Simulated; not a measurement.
# Na_i (void) in CaO (Fm-3m), charge 0, part 2 of 2

Wanted: the geometry of Na_i (void) at charge 0 in CaO (Fm-3m), and the states that it brings. We take a cell of 54 host atoms with 1 Na put in.

Plane-wave PAW DFT, r2SCAN; relaxation and single points of a defect supercell.

So far: The starting structure; Relaxing the atoms, r2SCAN.

### 3. Single point on the relaxed structure

Level of this step: plane-wave PAW DFT, r2SCAN; single point of a neutral defect supercell on the structure relaxed with r2SCAN; PAW set soft_1.

Defect states can disperse in a cell of this size, so the energy is taken again at a 2×2×2 shifted mesh, on the relaxed structure. This run also reports how far each state near the gap is spread, and the spin density at the nuclei.

The sampling is now a 2×2×2 shifted mesh.

Input file q0_M1.point/input.yaml:

```yaml
crystal:
  checkpoint: "../q0_M1.relax.run"
  host: checkpoint
basis:
  ecutwfc: 500
  xc_grid: 2
hamiltonian:
  xc: r2scan
  pseudopotentials: { kind: paw, paw: { folder: soft_1 } }
kpoints:
  mp_grid: { grid: [2, 2, 2], shift: [0.5, 0.5, 0.5] }
magnetization:
  spin_polarized: true
  initial_magnetization: 1
  spin_locking: { lock_magnetization: hard }
scf:
  occupations: { method: fermi_dirac, width: 0.01 }
  max_iter: 60
output:
  forces: true
  eigenvalues: true
  charged_corrections:
    epsilon: 3.85
    static_epsilon: 16.67
    defect_position: [0.083333, 0.75, 0.75]
  eigenstates: { localisation: true }
  populations: true
  efg: {}
  band_densities: [{ bands: [v1, v1] }, { bands: [c1, c1] }]
  write_density: true
  write_potential: true
  volumetric_format: npy
  elf: true
checkpoint:
  read: "../q0_M1.relax.run"
  write: "../q0_M1.point.run"
  compress: false
  write_wavefunctions: false
  write_every: 100000
```

Command:

```sh
> dft run input.yaml --threads 4 --pin off --max-ram 7536MiB --backend cpu --events-out ev --progress --plain --runs-dir out
```

Numbers of over 12 decimals in the logs are rounded to 6 here.

What it wrote:

```text
[...]
crystal.checkpoint: the structure is that of <dir>, a `relax` run, at its step 10: its result, under r2scan at a charge of 0 e; 55 atoms read, 0 with a starting moment; crystal.structure_sha256 for this input is
[...]
Crystal: 55 atoms, lattice volume = 744.345 Å³
Basis set: ecut = 500 eV, 18883 PW (Γ), exchange–correlation on 150×150×150 points (8 copies of the dense FFT grid, shifted against one another)
Bands: 276, of which v1, the nominal top of the filled ones, is band 221 counted from 1 (220 counted from 0)
Symmetry: 1 space group operations
[...]
k-points: 4 of 8 (time reversal used)
[...]
Stability of the state it starts from, as read at its close in the collinear treatment: not read, because the mixer in use, unlike msr1, does not test its closes by its own steps (another_mixer); its run was given moments
Starting moments: Σ|m| = 1 μB on 55 of 55 sites; this step starts from the density that it was given
[...]
SCF iter  10: F=-66123.684618 eV  HF=-66123.684618 eV  |F-HF|=3.64e-9  |Δ(HF+E_count)|=   3.30e-9  Δρ=7.22e-7 (↑7.03e-7 ↓7.22e-7)  dr2=6.54e-9  dr2_τ=2.93e-10  dr2_m=3.88e-11  M=1.000 μB ∫|m|=1.122 μB  ethr=5.45e-12  ⟨swp⟩=6.0  Hψ=10288  notcnv=0
SCF 1 converged in 10 iterations: F = -66123.684618 eV  dr2 = 6.54e-9
[...]
this state was not tested for a lower state beside it, because the mixer in use, unlike msr1, does not test its closes by its own steps (another_mixer; see scf.mixing.algorithm and scf.lower_state_search)
SCF converged after 10 iterations
Magnetization: 1.0000 μB (221.0000 up, 220.0000 down)
Absolute magnetization: 1.1235 μB (∫|ρ↑−ρ↓|, with the PAW one-centre terms)
[...]
Per-site moments (μB) at R_I (Å): [(0.012766, 0.981746), (-0.000901007, 0.985847), (0.013138, 0.984873), [... 52 left out ...]
Free energy (F): -66123.684618 eV
[...]
Internal energy: -66123.681926 eV  (E = F + TS)
E sigma→0 (E₀):  -66123.683272 eV
Entropy (-TS):   -0.002693 eV (-0.049 meV/atom)
Fermi energy:    12.131615 (↑ 12.219454, ↓ 9.757989) eV
[...]
--- Forces (eV/Å), atoms counted from 1 ---
  atom   1  Ca    -0.00734508    -0.00972091     0.02111382
  atom   2  O      0.01577897    -0.00096878    -0.00803743
  [... 2 atoms left out ...]
  atom   5  Ca     0.02603894     0.00598378    -0.02740751
  [... 1 atom left out ...]
  atom   7  Ca    -0.05286266     0.02466929    -0.00688139
  [... 4 atoms left out ...]
  atom  12  O      0.02619091    -0.00212898    -0.03084045
  atom  13  Ca    -0.02800841    -0.05620201     0.09013019
  [... 2 atoms left out ...]
  atom  16  O     -0.01106638    -0.00612366     0.04100685
  atom  17  Ca    -0.00221171    -0.00080126    -0.00865828
  atom  18  O     -0.02130659    -0.01875676     0.00281230
  [... 16 atoms left out ...]
  atom  35  Ca     0.00286385     0.04522498    -0.04431655
  [... 18 atoms left out ...]
  atom  54  O     -0.00529548     0.01645405    -0.02148409
  atom  55  Na     0.00900019     0.00883024     0.00325716
  max |Σ_I F_I| component: 4.28e-2 eV/Å
--- PAW observables at the nuclei: V_zz in 10²¹ V/m², potentials from the cell's mean, atoms counted from 1 ---
  [... 8 lines on atoms farther from the defect left out ...]
  atom   5  Ca V_zz =    +3.327375   η = 0.0070   by run symmetry: allowed
            electrostatic potential = -2216.585773 V   contact ρ = 41614.223382 e/Å³   contact ρ_s (e/Å³): all electrons -0.035025, valence -0.007234
  [... 2 lines on atoms farther from the defect left out ...]
  atom   7  Ca V_zz =    -0.345393   η = 0.3853   by run symmetry: allowed
[...]
atom  12  O  V_zz =    -1.184203   η = 0.1143   by run symmetry: allowed
[...]
atom  13  Ca V_zz =    +3.521794   η = 0.0105   by run symmetry: allowed
[...]
atom  16  O  V_zz =    -1.123883   η = 0.0013   by run symmetry: allowed
[...]
atom  17  Ca V_zz =    +3.287935   η = 0.0045   by run symmetry: allowed
[...]
atom  18  O  V_zz =    -1.204984   η = 0.1312   by run symmetry: allowed
[...]
atom  35  Ca V_zz =    +3.310415   η = 0.0168   by run symmetry: allowed
[...]
atom  54  O  V_zz =    -1.190560   η = 0.1171   by run symmetry: allowed
[...]
atom  55  Na V_zz =    +0.169650   η = 0.1338   by run symmetry: allowed
[...]
--- Band table (eV; the first three rows and the last of 8) ---
[...]
[... further k-points left out ...]
--- Löwdin populations: 55 sites ---
  site symbol       q [e]    m [muB]
     0     Ca      8.3335     0.0009
     1      O      7.3647    -0.0019
  [... 2 atoms left out ...]
     4     Ca      8.3160     0.0012
  [... 1 atom left out ...]
     6     Ca      8.3341     0.0009
  [... 4 atoms left out ...]
    11      O      7.3684    -0.0016
    12     Ca      8.3157     0.0012
  [... 2 atoms left out ...]
    15      O      7.3694    -0.0016
    16     Ca      8.3160     0.0012
    17      O      7.3681    -0.0016
  [... 16 atoms left out ...]
    34     Ca      8.3160     0.0012
  [... 18 atoms left out ...]
    53      O      7.3683    -0.0016
    54     Na      8.2592     0.0017
  spilling = 0.020228 (of n_electrons = 441.000000)
--- Band densities, each state counted as filled ---
  window                                       electrons  max residual (eV)  cut levels
  bands: [v1, v1]                    1.000000 + 1.000000             3.4e-4           0
  bands: [c1, c1]                    1.000000 + 1.000000             3.1e-4           0
```

Elapsed: 4.6 min, on 4 threads of Arm Neoverse V1, shared host; peak memory 5.4 GiB.

Under r2SCAN at a 2×2×2 shifted mesh the largest force component on this structure is 0.09 eV/Å.

States next to the filling edge at the first k-point, on the run's own zero (eigenstates.tsv). The participation number counts the atoms that a state is spread over, of 55; bands count from 0.

```tsv
spin	band	energy (eV)	occupation	participation	largest share on	share
down	214	7.179	1.00	20.6	O26	0.09
down	215	7.216	1.00	19.9	O46	0.12
down	216	7.224	1.00	18.8	O46	0.12
down	217	7.321	1.00	27.5	O46	0.06
down	218	7.463	1.00	28.0	O46	0.06
down	219	7.465	1.00	27.8	O46	0.06
down	220	12.261	0.00	45.5	Ca13	0.04
down	221	12.277	0.00	45.8	Ca5	0.03
down	222	12.344	0.00	44.8	Ca15	0.04
down	223	12.720	0.00	43.6	Ca13	0.05
down	224	12.729	0.00	43.9	Ca35	0.04
up	215	7.216	1.00	19.9	O46	0.12
up	216	7.224	1.00	18.8	O46	0.12
up	217	7.320	1.00	27.5	O46	0.06
up	218	7.465	1.00	28.0	O46	0.06
up	219	7.466	1.00	27.8	O46	0.06
up	220	12.207	0.77	45.4	Ca13	0.04
up	221	12.232	0.23	45.8	Ca5	0.03
up	222	12.302	0.00	44.7	Ca15	0.04
up	223	12.666	0.00	43.5	Ca13	0.05
up	224	12.684	0.00	43.9	Ca35	0.04
up	225	12.815	0.00	42.1	Ca43	0.04
```

Valence electrons by atom (Löwdin), nearest atoms first, with the excess over far atoms of the same element, which can also hold differences between inequivalent host sites (the log counts sites from 0):

```tsv
atom	distance from the centre (Å)	electrons	excess
Na55	0.01	8.259	-
O16	2.10	7.369	0.004
O12	2.10	7.368	0.003
O54	2.11	7.368	0.003
O18	2.11	7.368	0.003
Ca17	2.35	8.316	-0.017
Ca35	2.35	8.316	-0.017
Ca5	2.35	8.316	-0.017
```

The atoms' spheres hold 0.35 of the 1 μB, none over 0.02 μB.

Isotropic hyperfine couplings from the contact spin densities (Fermi contact term with core polarisation, no dipolar part), the largest:

```tsv
atom	isotope	distance from the centre (Å)	contact spin density (e/Å³)	A (MHz)
Na55	23Na	0.01	0.0771	13.5
Ca9	43Ca	5.22	-0.0392	1.8
Ca51	43Ca	5.22	-0.0392	1.7
Ca15	43Ca	5.22	-0.0387	1.7
Ca47	43Ca	5.22	-0.0386	1.7
Ca11	43Ca	5.22	-0.0366	1.6
Ca53	43Ca	5.22	-0.0365	1.6
Ca13	43Ca	2.36	-0.0362	1.6
Ca35	43Ca	2.35	-0.0351	1.6
Ca5	43Ca	2.35	-0.0350	1.6
```

ELF in the ac plane at fractional y = 0.750, through the centre, with atoms of Na within 0.45 Å of it. It is the smooth field of the valence electrons, not physical close to the nuclei.

Ten even steps from '_' (0.03) to '@' (0.81), each cell a mean:
```
**::__--++::..++@@@@##::..====....##@@@@**..::++==..::**%%
--....++%%%%==..++%%##--..**%%##::::**%%**..::##%%**::..--
____..++@@@@@@++..::--....**@@@@%%--..----__::##@@@@##--__
..::..::##@@@@@@++..____..++@@@@@@%%--______::##@@@@@@++__
==**++--::**%%%%**--______--**##%%##++::____..==##%%%%++__
--++--++--..----::..________..::::::....________..------__
__++++++**..____....____________..--::..____________....__
____::==--____..++**==____..____==%%%%**::________..++**==
++..__......__..**%%##--__--==....##@@@@**..::==::..++%%%%
**::..++####++..::##%%++..==%%##::::**%%**..--##%%==..++%%
--....++@@@@@@**....--::..==@@@@%%--..::::__--%%@@@@++..::
______==%%@@@@@@++..______==%%@@@@%%==______::##@@@@@@++..
______..++##%%%%**--______::**##%%##++::____..==##%%%%##==
________..::::::::..________..::::::::..________..::::::..
____________..----..____________..--::..____________::--::
++..__..____::##%%##--____..____==%%%%**::____..__..**%%%%
%%==__--++::..++@@@@##::..====....##@@@@**..::++--__--%%@@
%%++..==%%%%==..++%%%%--..**%%##::::**%%**..::##%%++..--%%
--::..==@@@@@@++..::--....**@@@@%%--..----__::%%@@@@**::..
______--%%@@@@@@++..____..++@@@@@@%%--______::##@@@@@@**::
..____..++##%%%%**--______--**##%%##++::____..--++****++--
________....::::::..________..::::::::..________..........
..__________..----..____________..--::..__________..====--
++..__..____::##%%##==____..____==%%%%**::____..__..++%%%%
```
Columns run along a (10.2 Å), rows up along c (10.2 Å). Atoms in or near the plane, at fractional coordinates: Na at (0.08, 0.75).

Electrostatic potential energy in the ac plane at fractional y = 0.750, through the centre, with atoms of Na within 0.45 Å of it. With pseudopotentials it is smooth inside the atoms' cores, unlike the true potential.

Values in eV, 13 rows by 16 columns, each cell a mean:
```
  1  10  12   9  -6 -12   4  11  10   0 -13  -1  10  12   7  -2
  4   8   9   7   9   5   7  10   5  10   6   5  10   7   9   8
-10 -12   3  10  12  11  11  12  10  10  11  11  11  11  10   9
 -3 -15 -11   6   6   7  10  11   8   2   4   9  11   9   6   5
  1   5   5   6  -1  -8   3  10   9  -4 -14   1  10  10   0  -9
  1   9  10   9   8  -1   1   9   7   8   0   2   9   8   7   0
  9  10  11   7  12  10   9  10   7  10  11  10  11   9   8  10
 10  11  11   8   7   9  11  11   9   7   8  11  11  10   7   7
 -1  10  11   5 -10  -6   8  11   8  -5 -10   4  11  10   0 -12
 -6   7  11  10   0  -9   4  11  10   5  -8  -1  10  10   8  -5
  7   9  10   6  11   8   8  11   5  10   9   8  10   7   8  10
 10  11  11  10  10  11  11  11  10  10  11  11  11  10   7   8
  4  10  10   5  -5   0   9  11   7  -3  -3   7  11   9   0  -7
```
Columns run along a (10.2 Å; values clipped at the 3rd and 97th percentile), rows up along c (10.2 Å). Atoms in or near the plane, at fractional coordinates: Na at (0.08, 0.75).

Valence density in the ac plane at fractional y = 0.750, through the centre, with atoms of Na within 0.45 Å of it. It is the smooth field of the valence electrons, not physical close to the nuclei.

Ten steps, logarithmic in the rise over the least value, from '0' (0 e/Å³) to '9' (19 e/Å³), each cell a mean:
```
31111113454211111344311111133
11112221343212221234321222111
00113332112112333111111233210
12212333100001343210001233321
47751222100000123210000122221
38984111100000011110000001111
15896101110000001221000000110
11343101232100002443100001232
21011101343211111344311111244
31112211233322221234321222233
21123332112212343211111333222
00012333100011343210001234321
00001232100000123210000123321
00000111100000011110000001111
00000012210000001221000001222
21000013432000002343100001244
42111113454211111344311111245
43112221343212221234321222123
21123332112112333112211333211
00012343100001343210001234321
00001232100000123210000123221
00000111100000011110000001221
10000012210000001221000001232
21000013432000002343100001233
```
Columns run along a (10.2 Å), rows up along c (10.2 Å). Atoms in or near the plane, at fractional coordinates: Na at (0.08, 0.75).

From the caveats of place-levels on the r2SCAN run of this state at a 2×2×2 shifted mesh, each cut to its opening words:

- charge 0 (1 μB): a band-filling correction moves a carrier to the host's band edge, which changes its energy by -0.065 eV
- charge 0 (1 μB): its moments are held at its close (magnetization.spin_locking), by a field of 0.082 eV a Bohr magneton, and its energy and levels are of the state that this [...]
- charge 0 (1 μB): flagged: stability check not made

### 4. Results

| Property | Result |
| --- | --- |
| charge | 0 |
| total moment | 1.00 μB, locked in the input |
| energy gained in the first finished relaxation of this state as set up | 3.19 eV, from the start as set up |
| largest displacement from the places given at the start | 0.29 Å |
| neighbours of Na55 | O 2.10, O 2.10, O 2.10, O 2.11, Ca 2.35, Ca 2.35, Ca 2.35, Ca 2.35 Å |
| states at the filling edge | filled in part |

At charge 0 the cell relaxes by 3.19 eV from its start (a figure that depends in part on that start) in its first finished relaxation; after the last one (r2SCAN) atoms stand up to 0.29 Å from the places given at the start. place-levels (r2SCAN) holds charge 0 at 1 μB, and puts (+1/0) at 4.23 eV (with band filling) above the valence top, with a gap of 4.20 eV. The energy fell by 3.188 eV from the randomly displaced start; against the sites as typed, Ca13 ends farthest off, by 0.29 Å, once the mean shift is taken out. Under r2SCAN at a 2×2×2 shifted mesh, some levels at the filling edge are filled in part, under a smearing of 0.01 eV. Under r2SCAN at a 2×2×2 shifted mesh, the place-levels run that reads this state adds a band-filling term of -0.07 eV, which it does where it finds carriers beyond a band edge of the host. Under r2SCAN the spin or a carrier reads as spread out; as far as it is, those hyperfine couplings shrink as the cell grows and aren't those of a centre alone. Limits: r2SCAN makes the gap too small and tends to spread out bound carriers.

[Logs are printed without paths, hosts, clocks, repeated set-up lines and the standing remarks that a program may print on its own settings, such as how far it seeks lower states.]

[Hosts, paths, dates, database ids (printed as entryN), source tags and the programs' standing remarks are cut or masked in the printed files.]

[A defect's name tells the site on which it was built; relaxed atoms can leave that site.]

[For some hosts the program warned that the k-mesh of the response run may be too coarse for force constants and the static dielectric constant; such warnings are not shown here.]
